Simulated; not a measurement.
# Br_i (12-fold void) (−1) in a 28-atom cell of K2PtBr4 (P4/mmm), part 2 of 2

Wanted: the geometry of Br_i (12-fold void) at charge −1 in K2PtBr4 (P4/mmm), and the states that it brings. We take a cell of 28 host atoms with 1 Br put in.

Plane-wave PAW DFT, PBEsol; relaxation and single points of a defect supercell at fixed charge in a uniform background.

So far: The starting structure; Relaxation, PBEsol.

## Step 3: Single point

Level of this step: plane-wave PAW DFT, PBEsol; single point of a charged defect supercell on the structure relaxed with PBEsol.

The relaxed structure is kept and the sampling changed to a 2×2×2 shifted mesh. This run also reports how far each state near the gap is spread.

The sampling is now a 2×2×2 shifted mesh.

qm1.point/input.yaml reads:

```yaml
crystal:
  checkpoint: "../qm1.relax.run"
  host: checkpoint
total_charge: -1
basis:
  ecutwfc: 420
  xc_grid: 2
hamiltonian:
  xc: pbesol
kpoints:
  mp_grid: { grid: [2, 2, 2], shift: [0.5, 0.5, 0.5] }
scf:
  occupations: { method: fermi_dirac, width: 0.01 }
  max_iter: 60
output:
  forces: true
  eigenvalues: true
  charged_corrections:
    epsilon: [3.38, 3.38, 2.68]
    static_epsilon: [6.48, 6.48, 4.79]
    defect_position: [0.5, 0.0, 0.25]
  eigenstates: { localisation: true }
  populations: true
  band_densities: [{ bands: [v1, v1] }, { bands: [c1, c1] }]
  write_density: true
  write_potential: true
  volumetric_format: npy
checkpoint:
  read: "../qm1.relax.run"
  write: "../qm1.point.run"
  compress: false
  write_wavefunctions: false
  write_every: 100000
```

Run with:

```
> dft run input.yaml --threads 2 --pin off --max-ram 3768MiB --backend cpu --events-out ev --progress --plain --runs-dir out
```

Numbers of over 12 decimals in the logs are rounded to 6 here.

The log of the run:

```text
[...]
crystal.checkpoint: the structure is that of <dir>, a `relax` run, at its step 6: its result, under pbesol at a charge of -1 e; 29 atoms read, 0 with a starting moment; crystal.structure_sha256 for this input is
[...]
Crystal: 29 atoms, lattice volume = 927.090 Å³
Basis set: ecut = 420 eV, 18161 PW (Γ), exchange–correlation on 144×144×120 points (8 copies of the dense FFT grid, shifted against one another)
Bands: 161, of which v1, the nominal top of the filled ones, is band 132 counted from 1 (131 counted from 0)
Symmetry: 1 space group operations
[...]
k-points: 4 of 8 (time reversal used)
[...]
SCF iter   6: F=-108210.590213 eV  HF=-108210.590213 eV  |F-HF|=1.03e-8  |Δ(HF+E_count)|=   7.67e-8  Δρ=7.89e-7  dr2=1.00e-8  ethr=3.79e-11  ⟨swp⟩=19.5  Hψ=4903  notcnv=0
SCF 1 converged in 6 iterations: F = -108210.590213 eV  dr2 = 1.00e-8
[...]
WARN: The input density's exchange-correlation potential varies sharply where the density is thin. Do not read a vacuum level from v_tot or v_xc, or from such a field of the output density. [...]
SCF converged after 6 iterations
Free energy (F): -108210.590213 eV
[...]
Internal energy: -108210.590213 eV  (E = F + TS)
E sigma→0 (E₀):  -108210.590213 eV
Fermi energy:    4.518507 eV
[...]
--- Forces (eV/Å), atoms counted from 1 ---
  atom   1  K     -0.00078449    -0.00262773     0.00310517
  atom   2  K      0.00287016     0.00151959    -0.00608857
  atom   3  K      0.00036536    -0.00274806    -0.00332395
  atom   4  K      0.00204459     0.00162539     0.00081006
  [... 3 atoms left out ...]
  atom   8  Br     0.00891117     0.00579024    -0.00435573
  atom   9  Br    -0.00415873     0.00914947    -0.00494166
  [... 2 atoms left out ...]
  atom  12  Br     0.00122561     0.00473451    -0.00632118
  [... 9 atoms left out ...]
  atom  22  Br     0.00182680    -0.00761129     0.00635818
  atom  23  Br    -0.01047659    -0.00397268     0.00374490
  [... 5 atoms left out ...]
  atom  29  Br     0.00199902     0.00047111     0.00537817
  max |Σ_I F_I| component: 1.13e-6 eV/Å
[...]
F Makov-Payne    = n/a  (the rows are of the electrons' constant alone; dft place-levels tells what screens the charge)
[...]
--- Band table (eV) ---
[...]
[... further k-points left out ...]
--- Löwdin populations: 29 sites ---
  site symbol       q [e]
     0      K      8.3255
     1      K      8.3257
     2      K      8.3248
     3      K      8.3248
  [... 3 atoms left out ...]
     7     Br      7.3348
     8     Br      7.3343
  [... 2 atoms left out ...]
    11     Br      7.3338
  [... 9 atoms left out ...]
    21     Br      7.3343
    22     Br      7.3348
  [... 5 atoms left out ...]
    28     Br      7.6400
  spilling = 0.004575 (of n_electrons = 264.000000)
--- Band densities, each state counted as filled ---
  window                                       electrons  max residual (eV)  cut levels
  bands: [v1, v1]                               2.000000             2.7e-9           0
  bands: [c1, c1]                               2.000000             1.6e-4           0
```

Run time: 82 s. Hardware: 2 threads of Arm Neoverse V1, shared host; peak memory 1.8 GiB.

The column dr2 measures how far the density is from self-consistency, as an energy; F and HF (Harris–Foulkes) agree once it is small.

Under PBEsol at a 2×2×2 shifted mesh the largest force component on this structure is 0.01 eV/Å.

States next to the filling edge at the first k-point, on the run's own zero (eigenstates.tsv). The participation number counts the atoms that a state is spread over, of 29; bands count from 0.

| spin | band | energy (eV) | occupation | participation | largest share on | share |
| --- | --- | --- | --- | --- | --- | --- |
| both | 126 | 3.366 | 2.00 | 10.4 | Pt20 | 0.14 |
| both | 127 | 3.380 | 2.00 | 9.6 | Pt6 | 0.15 |
| both | 128 | 3.457 | 2.00 | 9.8 | Pt5 | 0.14 |
| both | 129 | 3.493 | 2.00 | 5.5 | Br29 | 0.38 |
| both | 130 | 3.605 | 2.00 | 10.3 | Br29 | 0.19 |
| both | 131 | 3.623 | 2.00 | 8.9 | Br29 | 0.24 |
| both | 132 | 5.415 | 0.00 | 15.8 | Pt20 | 0.11 |
| both | 133 | 5.570 | 0.00 | 15.9 | Pt6 | 0.11 |
| both | 134 | 5.940 | 0.00 | 15.3 | Pt19 | 0.11 |
| both | 135 | 5.985 | 0.00 | 15.3 | Pt5 | 0.11 |
| both | 136 | 7.515 | 0.00 | 24.8 | Pt20 | 0.06 |

Under PBEsol at the first k-point of a 2×2×2 shifted mesh, the highest filled state is spread over 9 of 29 atoms, and the lowest empty one, 1.79 eV above it, is spread over 16 of 29 atoms.

Valence electrons by atom (Löwdin), nearest atoms first, with the excess over far atoms of the same element, which can also hold differences between inequivalent host sites (the log counts sites from 0):

| atom | distance from the centre (Å) | electrons | excess |
| --- | --- | --- | --- |
| Br29 | 0.00 | 7.640 | 0.287 |
| K2 | 3.31 | 8.326 | -0.005 |
| K1 | 3.31 | 8.326 | -0.006 |
| K3 | 3.35 | 8.325 | -0.006 |
| K4 | 3.35 | 8.325 | -0.006 |
| Br12 | 3.56 | 7.334 | -0.019 |
| Br8 | 3.56 | 7.335 | -0.018 |
| Br9 | 3.56 | 7.334 | -0.019 |

Smooth density of the highest filled band in the ac plane at fractional y = 0.000, through the centre, with atoms of Pt and Br within 0.45 Å of it.

Ten even steps from '_' (-0.01 Å⁻³) to '@' (0.18 Å⁻³), each cell a mean:
```
****..________________________________________________--%%
--%%--____..::::..________________________..::..____..++##
__::..______......________________________......______::..
__________________________________________________________
__________________________________________________________
__________________________________________________________
__________________________________________________________
__________________________________________________________
__..________....__________________________......______....
..++::____..::::..________________________..::..____..--==
++@@::____......__________________________......____..++@@
++==..________________________________________________..++
==@@--______..::..______________________..::::..____..**@@
..--::______::::..________......________..::::..____..--::
____________......______..::--::..________....____________
________________________::==**++--..______________________
______________________..::++****--..______________________
______________________..::::____::..______________________
______________________..::----==--..______________________
______________________..::++####==..______________________
______________..________..--====::..________..____________
__::..______..::..________........______....::..______....
::##--______::::::______________________..::::..____..++**
++##::________....________________________..________..==%%
```
Columns run along a (10.3 Å), rows up along c (8.7 Å). Atoms in or near the plane, at fractional coordinates: Pt at (0.00, 0.99), Br at (0.77, 0.99), Br at (0.23, 0.99), Pt at (0.00, 0.52), Br at (0.77, 0.51), Br at (0.23, 0.51), Br at (0.50, 0.25).

Smooth density of the lowest empty band in the ac plane at fractional y = 0.000, through the centre, with atoms of Pt and Br within 0.45 Å of it.

Ten even steps from '_' (-0.03 Å⁻³) to '@' (0.23 Å⁻³), each cell a mean:
```
::%%++..............................................::##++
__::::................................................::..
..........................................................
________..................................__........______
________......____........................____......______
________....______......................______......______
________......____........................____......______
________......__..........................__........______
..........................................................
__........................................................
__++==..............................................::++--
==@@**......................................__......--@@##
__----................................................--::
..........................................................
..................................................__......
__________....______....................______....________
____________________..................____________________
____________________........__..........__________________
____________________..................____________________
__________....________................________..__________
__....__......__..........................__......____..__
..........................................................
__::::................................................::..
::##++......................................__......::##==
```
Columns run along a (10.3 Å), rows up along c (8.7 Å). Atoms in or near the plane, at fractional coordinates: Pt at (0.00, 0.99), Br at (0.77, 0.99), Br at (0.23, 0.99), Pt at (0.00, 0.52), Br at (0.77, 0.51), Br at (0.23, 0.51), Br at (0.50, 0.25).

Valence density in the ac plane at fractional y = 0.000, through the centre, with atoms of Pt and Br within 0.45 Å of it. It is the smooth field of the valence electrons, not physical close to the nuclei.

Ten steps, logarithmic in the rise over the least value, from '_' (0 e/Å³) to '@' (11 e/Å³), each cell a mean:
```
@@%%**====++----====::______________..--====--==++====##@@
%%##++----==++++==--..______________..::==++++++==----**%%
**++--::::--====--::..________________..--======--::::==++
::::......::::::::..____________________..::::::......::::
....________....__________________________......________..
__________________________________________________________
__________________________________________________________
::................______________________..................
==--::..::::------::..________________..::------::..::--==
##**==----====++==--..________________::--==++==------++##
@@%%**--==++====++==::______________..--==========--==##@@
@@@@**======--::====::..____________..--====::==++====##@@
@@%%++--==++====++==::______________..--==++======--==**%%
**++--::--========--..____........__..::--======--::--==**
----::....::----::........::--::::......::------::....::--
......____..............--======--::..............____....
____________________..::==++======--::____________________
____________________..--====::--++==::..__________________
____________________..::==++--==++--::____________________
..__________....____..::--==++++==--..____....__________..
::::......::::::::......::--------::......::::::........::
++==--::::--====--::........::::........--======--::::--++
%%##++----==++++==--..______________..::==++++++==----**%%
@@%%**====++----====::______________..--====--==++====##@@
```
Columns run along a (10.3 Å), rows up along c (8.7 Å). Atoms in or near the plane, at fractional coordinates: Pt at (0.00, 0.99), Br at (0.77, 0.99), Br at (0.23, 0.99), Pt at (0.00, 0.52), Br at (0.77, 0.51), Br at (0.23, 0.51), Br at (0.50, 0.25).

From the caveats of place-levels on the PBEsol run of this state at a 2×2×2 shifted mesh, each cut to its opening words:

- charge −1: how wide its charge is, is not read beside other atoms or cores, and a band state would take no correction
- charge −1: its alignment with the host at atomic sites is doubtful: the cell is too small to show whether the defect's potential has decayed: take a larger one

## Step 4: Summary of results

* charge: −1
* total moment: none, the run has no spin polarisation
* energy gained in the first finished relaxation of this state as set up: 0.36 eV, from the start as set up
* largest displacement from the places given at the start: 0.34 Å
* neighbours of Br29: K 3.31, K 3.32, K 3.35, K 3.35, Br 3.56, Br 3.56, Br 3.56, Br 3.57, Br 3.57, Br 3.57, Br 3.57, Br 3.57 Å
* correction by place-levels, image charge and alignment (PBEsol): 0.02 eV
* highest filled state at the first k-point: spread over 9 of 29 atoms
* lowest empty state at the first k-point: 1.79 eV above it, spread over 16 of 29 atoms

**Reading.** At charge −1 the cell relaxes by 0.36 eV from its start (a figure that depends in part on that start) in its first finished relaxation; after the last one (PBEsol) atoms stand up to 0.34 Å from the places given at the start; at the first k-point the highest filled state is spread over 9 of 29 atoms and the lowest empty one lies 1.79 eV above it. place-levels (PBEsol) holds charge −1 at 0 μB, and puts (0/−1) at 0.27 eV above the valence top, with a gap of 1.43 eV. The energy fell by 0.363 eV from the randomly displaced start; against the sites as typed, K2 ends farthest off, by 0.34 Å, once the mean shift is taken out. What this leaves open: the images are only 8.7 Å apart; PBEsol makes the gap too small and tends to spread out bound carriers; spin–orbit coupling, which can matter with heavy atoms, is left out.

[Logs are printed without paths, hosts, clocks, repeated set-up lines and the standing remarks that a program may print on its own settings, such as how far it seeks lower states.]

[Hosts, paths, dates, database ids (printed as entryN), source tags and the programs' standing remarks are cut or masked in the printed files.]

[A defect's name tells the site on which it was built; relaxed atoms can leave that site.]

[For some hosts the program warned that the k-mesh of the response run may be too coarse for force constants and the static dielectric constant; such warnings are not shown here.]
